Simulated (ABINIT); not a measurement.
# Quasiparticle gap of Be2C (Fm-3m) in ABINIT

How does a plane-wave GW calculation on Be2C (Fm-3m) run from the first input to the gap?

Program: ABINIT 10.8.3. Level of theory: PBE and many-body steps on it, plane waves. Results are calculated unless marked as measured.

This is a report of a sequence of runs, with most program output left out.

The database entry behind the starting cell differs from later determinations by our own check (0.1 to 0.3 % short, probably kX units), so it need not match the best structure at ambient conditions.

## Step 1: Set-up

Symmetry: Fm-3m, No. 225, cubic system. Conventional cell: a = 4.330 Å, b = 4.330 Å, c = 4.330 Å, α = 90.00°, β = 90.00°, γ = 90.00°. Be has 4 C at 1.87 Å nearest. Nearest to C lie 8 Be at 1.87 Å. Farther neighbours are not listed.

The cell and positions come from the Crystallography Open Database and are kept as given unless a step says otherwise.

## Step 2: Ground state

This step: ABINIT 10.8.3; DFT, PBE, plane waves, norm-conserving pseudopotentials.

The ground-state density comes first.

run.abi

```
acell 3*1.0 Angstrom
rprim 
  -0.000000000000 2.165000000000 2.165000000000
  2.165000000000 -0.000000000000 2.165000000000
  2.165000000000 2.165000000000 -0.000000000000
ntypat 2
znucl 4 6
natom 3
typat 1 1 2
xred 
  0.250000000000 0.250000000000 0.250000000000
  0.750000000000 0.750000000000 0.750000000000
  0.000000000000 0.000000000000 0.000000000000
pp_dirpath "pseudos"
pseudos "Be.upf, C.upf"
ecut 38
ngkpt 8 8 8
nshiftk 1
shiftk 0 0 0
kptopt 1
chksymbreak 0
nband 11
occopt 1
tolvrs 1e-10
nstep 60
prtwf 0
optforces 0
optstress 0
indata_prefix "in"
outdata_prefix "out"
tmpdata_prefix "tmp"
```

Launch:

```sh
OMP_NUM_THREADS=1 mpirun -n 4 abinit run.abi > log
```

The job ended after 6.9 s (4 MPI ranks of Intel Xeon Platinum 8488C (Sapphire Rapids), shared host; peak memory 0.31 GiB).

Numbers from this step:

| Item | Value |
| --- | --- |
| total energy | -924.0676 eV |
| gap | 1.174 eV |
| k of the valence top | 0, 0, 0 |
| k of the conduction bottom | 0.5, 0.5, 0 |
| least direct gap | 4.172 eV |

The gap is indirect, with the least direct gap 3.00 eV higher.

## Step 3: Bands along the symmetry lines

The cheap functional maps the bands first; the places of the edges decide which points the dearer methods must see.

run.abi

```
acell 3*1.0 Angstrom
rprim 
  -0.000000000000 2.165000000000 2.165000000000
  2.165000000000 -0.000000000000 2.165000000000
  2.165000000000 2.165000000000 -0.000000000000
ntypat 2
znucl 4 6
natom 3
typat 1 1 2
xred 
  0.250000000000 0.250000000000 0.250000000000
  0.750000000000 0.750000000000 0.750000000000
  0.000000000000 0.000000000000 0.000000000000
pp_dirpath "pseudos"
pseudos "Be.upf, C.upf"
ecut 38
iscf -2
irdden 1
kptopt 0
nkpt 50
kpt 
  0.00000000 0.00000000 0.00000000
  0.06250000 0.00000000 0.06250000
  0.12500000 0.00000000 0.12500000
  0.18750000 0.00000000 0.18750000
  0.25000000 0.00000000 0.25000000
  0.31250000 0.00000000 0.31250000
  0.37500000 0.00000000 0.37500000
  0.43750000 0.00000000 0.43750000
  0.50000000 0.00000000 0.50000000
  0.51562500 0.03125000 0.51562500
  0.53125000 0.06250000 0.53125000
  0.54687500 0.09375000 0.54687500
  0.56250000 0.12500000 0.56250000
  0.57812500 0.15625000 0.57812500
  0.59375000 0.18750000 0.59375000
  0.60937500 0.21875000 0.60937500
  0.62500000 0.25000000 0.62500000
  0.37500000 0.37500000 0.75000000
  0.32812500 0.32812500 0.65625000
  0.28125000 0.28125000 0.56250000
  0.23437500 0.23437500 0.46875000
  0.18750000 0.18750000 0.37500000
  0.14062500 0.14062500 0.28125000
  0.09375000 0.09375000 0.18750000
  0.04687500 0.04687500 0.09375000
  0.00000000 0.00000000 0.00000000
  0.06250000 0.06250000 0.06250000
  0.12500000 0.12500000 0.12500000
  0.18750000 0.18750000 0.18750000
  0.25000000 0.25000000 0.25000000
  0.31250000 0.31250000 0.31250000
  0.37500000 0.37500000 0.37500000
  0.43750000 0.43750000 0.43750000
  0.50000000 0.50000000 0.50000000
  0.50000000 0.46875000 0.53125000
  0.50000000 0.43750000 0.56250000
  0.50000000 0.40625000 0.59375000
  0.50000000 0.37500000 0.62500000
  0.50000000 0.34375000 0.65625000
  0.50000000 0.31250000 0.68750000
  0.50000000 0.28125000 0.71875000
  0.50000000 0.25000000 0.75000000
  0.50000000 0.21875000 0.71875000
  0.50000000 0.18750000 0.68750000
  0.50000000 0.15625000 0.65625000
  0.50000000 0.12500000 0.62500000
  0.50000000 0.09375000 0.59375000
  0.50000000 0.06250000 0.56250000
  0.50000000 0.03125000 0.53125000
  0.50000000 0.00000000 0.50000000
istwfk *1
nband 13
nbdbuf 2
tolwfr 1e-08
nstep 40
prtwf 0
prtvol 0
indata_prefix "in"
outdata_prefix "out"
tmpdata_prefix "tmp"
```

Elapsed: 5.4 s, on 4 MPI ranks; peak memory 0.28 GiB; 21 s of CPU time.

This step gave:

```
gap                        : 1.174 eV
k of the valence top       : 0, 0, 0
k of the conduction bottom : 0.5, 0, 0.5
least direct gap           : 4.172 eV
```

The gap is 1.174 eV, as in the run before at this level.

The electronic bands at the labelled points (eV, zero at the top of the highest filled band; v1 is the highest filled band, c1 the lowest empty one):

| point | v4 | v3 | v2 | v1 | c1 | c2 | c3 | c4 |
| --- | --- | --- | --- | --- | --- | --- | --- | --- |
| Γ | -15.02 | 0.00 | 0.00 | 0.00 | 4.17 | 4.17 | 4.17 | 6.75 |
| halfway | -13.74 | -3.15 | -3.10 | -3.10 | 4.14 | 4.95 | 8.50 | 8.50 |
| X | -11.42 | -6.76 | -4.72 | -4.72 | 1.17 | 5.79 | 13.26 | 13.26 |
| halfway | -11.34 | -6.64 | -5.54 | -4.53 | 2.03 | 6.38 | 12.74 | 12.77 |
| U | -11.26 | -6.84 | -6.27 | -3.98 | 3.32 | 8.34 | 11.56 | 11.59 |
| jump to K | -11.26 | -6.84 | -6.27 | -3.98 | 3.32 | 8.34 | 11.56 | 11.59 |
| halfway | -13.58 | -5.05 | -3.60 | -1.09 | 5.92 | 6.31 | 7.73 | 8.25 |
| Γ | -15.02 | 0.00 | 0.00 | 0.00 | 4.17 | 4.17 | 4.17 | 6.75 |
| halfway | -14.05 | -4.82 | -1.16 | -1.16 | 5.52 | 5.52 | 6.20 | 8.63 |
| L | -12.17 | -8.71 | -1.83 | -1.83 | 5.05 | 5.05 | 7.04 | 9.82 |
| halfway | -11.71 | -8.03 | -4.11 | -3.38 | 5.18 | 6.63 | 9.81 | 10.66 |
| W | -11.10 | -6.25 | -5.89 | -5.89 | 5.72 | 8.16 | 9.59 | 9.59 |
| halfway | -11.27 | -6.53 | -5.56 | -5.11 | 2.96 | 6.84 | 11.20 | 13.19 |
| X | -11.42 | -6.76 | -4.72 | -4.72 | 1.17 | 5.79 | 13.26 | 13.26 |

## Step 4: Empty states on the mesh, 4×4×4 mesh, 25 bands

The sums over transitions need many empty states on a uniform mesh; this step solves for them.

run.abi

```
acell 3*1.0 Angstrom
rprim 
  -0.000000000000 2.165000000000 2.165000000000
  2.165000000000 -0.000000000000 2.165000000000
  2.165000000000 2.165000000000 -0.000000000000
ntypat 2
znucl 4 6
natom 3
typat 1 1 2
xred 
  0.250000000000 0.250000000000 0.250000000000
  0.750000000000 0.750000000000 0.750000000000
  0.000000000000 0.000000000000 0.000000000000
pp_dirpath "pseudos"
pseudos "Be.upf, C.upf"
ecut 38
ngkpt 4 4 4
nshiftk 1
shiftk 0 0 0
kptopt 1
chksymbreak 0
iscf -2
irdden 1
istwfk *1
nband 25
nbdbuf 4
tolwfr 1e-09
nstep 60
prtvol 0
indata_prefix "in"
outdata_prefix "out"
tmpdata_prefix "tmp"
```

It took 2.7 s on 4 MPI ranks; peak memory 0.08 GiB; 9.8 s of CPU time.

Numbers from this step:

```
gap                                                           : 1.174 eV
k of the valence top                                          : 0, 0, 0
k of the conduction bottom                                    : 0.5, 0.5, 0
least direct gap                                              : 4.172 eV
k points computed                                             : 8
lowest point of the top converged band, above the valence top : 31.28 eV
```

On this mesh the gap is 1.174 eV.

## Step 5: Screening, 4×4×4 mesh, 21 bands, screening to 108.8 eV

The RPA dielectric matrix is built and inverted for each q.

This step: RPA screening on PBE, plane waves, norm-conserving pseudopotentials.

run.abi: that of step 4 with these lines changed.

```diff
@@ -21,10 +21,11 @@
 chksymbreak 0
-iscf -2
-irdden 1
 istwfk *1
-nband 25
-nbdbuf 4
-tolwfr 1e-09
-nstep 60
-prtvol 0
+occopt 1
+irdwfk 1
+optdriver 3
+nband 21
+ecuteps 4
+inclvkb 2
+awtr 1
+symchi 1
 indata_prefix "in"
```

It took 3.1 s on 4 MPI ranks; peak memory 0.38 GiB; 12 s of CPU time.

This step gave:

```yaml
eps_infinity_with_local_fields_on_this_mesh_along_the_program_s_q_direction: 8.238
the_same_without_local_fields: 9.006
plasma_frequency: 28.55 eV
plane_waves_in_the_screening_matrix: 59
```

Local fields lower ε∞ by 9 %. On a Γ-centred mesh this coarse the value itself is usually too large, while a short band sum pulls it down.

## Step 6: Self-energy, 4×4×4 mesh, 21 bands, screening to 108.8 eV

The self-energy is evaluated for the states that the input lists, and the levels follow from it, in one-shot runs by the linearised quasiparticle equation.

This step: G0W0 on PBE, plane waves, norm-conserving pseudopotentials.

run.abi: that of step 5 with these lines changed.

```diff
@@ -24,8 +24,17 @@
 irdwfk 1
-optdriver 3
+optdriver 4
 nband 21
+gwcalctyp 0
+ecutsigx 38
+symsigma 1
+nkptgw 2
+kptgw 
+  0.0000000000 0.0000000000 0.0000000000
+  0.5000000000 0.5000000000 0.0000000000
+bdgw 
+  4 9
+  5 8
 ecuteps 4
-inclvkb 2
-awtr 1
-symchi 1
+irdscr 1
+ppmodel 1
 indata_prefix "in"
```

Wall time 2.8 s (4 MPI ranks); peak memory 0.12 GiB; 10 s of CPU time.

Numbers from this step:

```yaml
g0w0_gap_on_the_points_computed: 1.603 eV
starting_gap_on_the_mesh: 1.174 eV
k_of_the_valence_top: 0, 0, 0
k_of_the_conduction_bottom: 0.5, 0.5, 0
z_at_the_valence_top: 0.809
z_at_the_conduction_bottom: 0.83
least_direct_g0w0_gap_on_the_computed_points: 5.140 eV
```

The gap on the mesh goes from 1.17 eV to 1.60 eV, a correction of +0.43 eV.

Limits: finite bands, cutoff and mesh; coarse k mesh. v1 is the top filled band, c1 the lowest empty one. The levels before and after the correction (eV, zero at the valence-band top of each column):

|  | conduction bottom | valence top |
| --- | --- | --- |
| Kohn-Sham | 1.17 | 0.00 |
| G0W0 | 1.60 | 0.00 |

|  | level | energy (eV) |
| --- | --- | --- |
| Kohn-Sham | Γ v3-v1 | 0.000 |
| Kohn-Sham | Γ c1-c3 | 4.172 |
| Kohn-Sham | (0.5 0.5 0) v2-v1 | -4.721 |
| Kohn-Sham | (0.5 0.5 0) c1 | 1.174 |
| Kohn-Sham | (0.5 0.5 0) c2 | 5.788 |
| G0W0 | Γ v3-v1 | 0.000 |
| G0W0 | Γ c1-c3 | 5.140 |
| G0W0 | (0.5 0.5 0) v2-v1 | -5.246 |
| G0W0 | (0.5 0.5 0) c1 | 1.603 |
| G0W0 | (0.5 0.5 0) c2 | 6.691 |

## Step 7: Where the time went

Times are wall times on 4 MPI ranks of Intel Xeon Platinum 8488C (Sapphire Rapids), shared host, good to a factor of about two.

| step | time | share | memory (GiB) |
| --- | --- | --- | --- |
| ground state | 6.9 s | 33 % | 0.31 |
| bands along the symmetry lines | 5.4 s | 26 % | 0.28 |
| empty states on the mesh | 2.7 s | 13 % | 0.08 |
| screening | 3.1 s | 15 % | 0.38 |
| self-energy | 2.8 s | 13 % | 0.12 |

## Step 8: Summary of results

| Quantity | Value |
| --- | --- |
| PBE gap | 1.17 eV, indirect |
| G0W0 gap on the mesh | 1.60 eV |
| GW settings | 4×4×4 mesh, 21 bands, screening to 108.8 eV, Godby-Needs plasmon pole |
| known limits | not at the basis limit; coarse k mesh |

What this shows: G0W0 moves the gap on the mesh from 1.17 eV to 1.60 eV (+0.43 eV), with Z of 0.81 and 0.83 at the edges. Local fields lower the RPA ε∞ on this mesh from 9.01 to 8.24; a Γ-centred mesh this coarse tends to raise both, most where the direct gap is narrow, while a short band sum lowers them. Only 2 of the mesh's irreducible points were corrected, so a valley elsewhere could overtake. Bands and cutoff are finite, so the gap is not at the basis limit. The miss can reach some tenths of an eV and take either sign; the mesh is an error of its own. In the G0W0 run levels were corrected at 2 k points alone, so a gap called «on the mesh» is the least over those, and an edge elsewhere would be missed. The 4×4×4 mesh is coarse for this cell, which bears on the long-range parts of exchange and screening.

[Paths, hosts, dates, memory and timing lines, banners, echoed tables and standing remarks are left out of the program output.]

[Logs are printed without paths, hosts, clocks, repeated set-up lines and the standing remarks that a program may print on its own settings, such as how far it seeks lower states.]

[Runs of the session that timed out or met a known fault of the program may be left out.]

[Hosts, paths, dates, database ids (printed as entryN), source tags and the programs' standing remarks are cut or masked in the printed files.]

[G0W0 gaps are taken among the corrected bands and points alone; a level outside them can change the order at an edge.]

[Where the unnamed code stands beside ABINIT at settings called matched, ABINIT's density can come from a denser mesh and the files from another edition; pairs whose starting gaps differed by over 0.03 eV were left out, so agreement reads better than it is.]
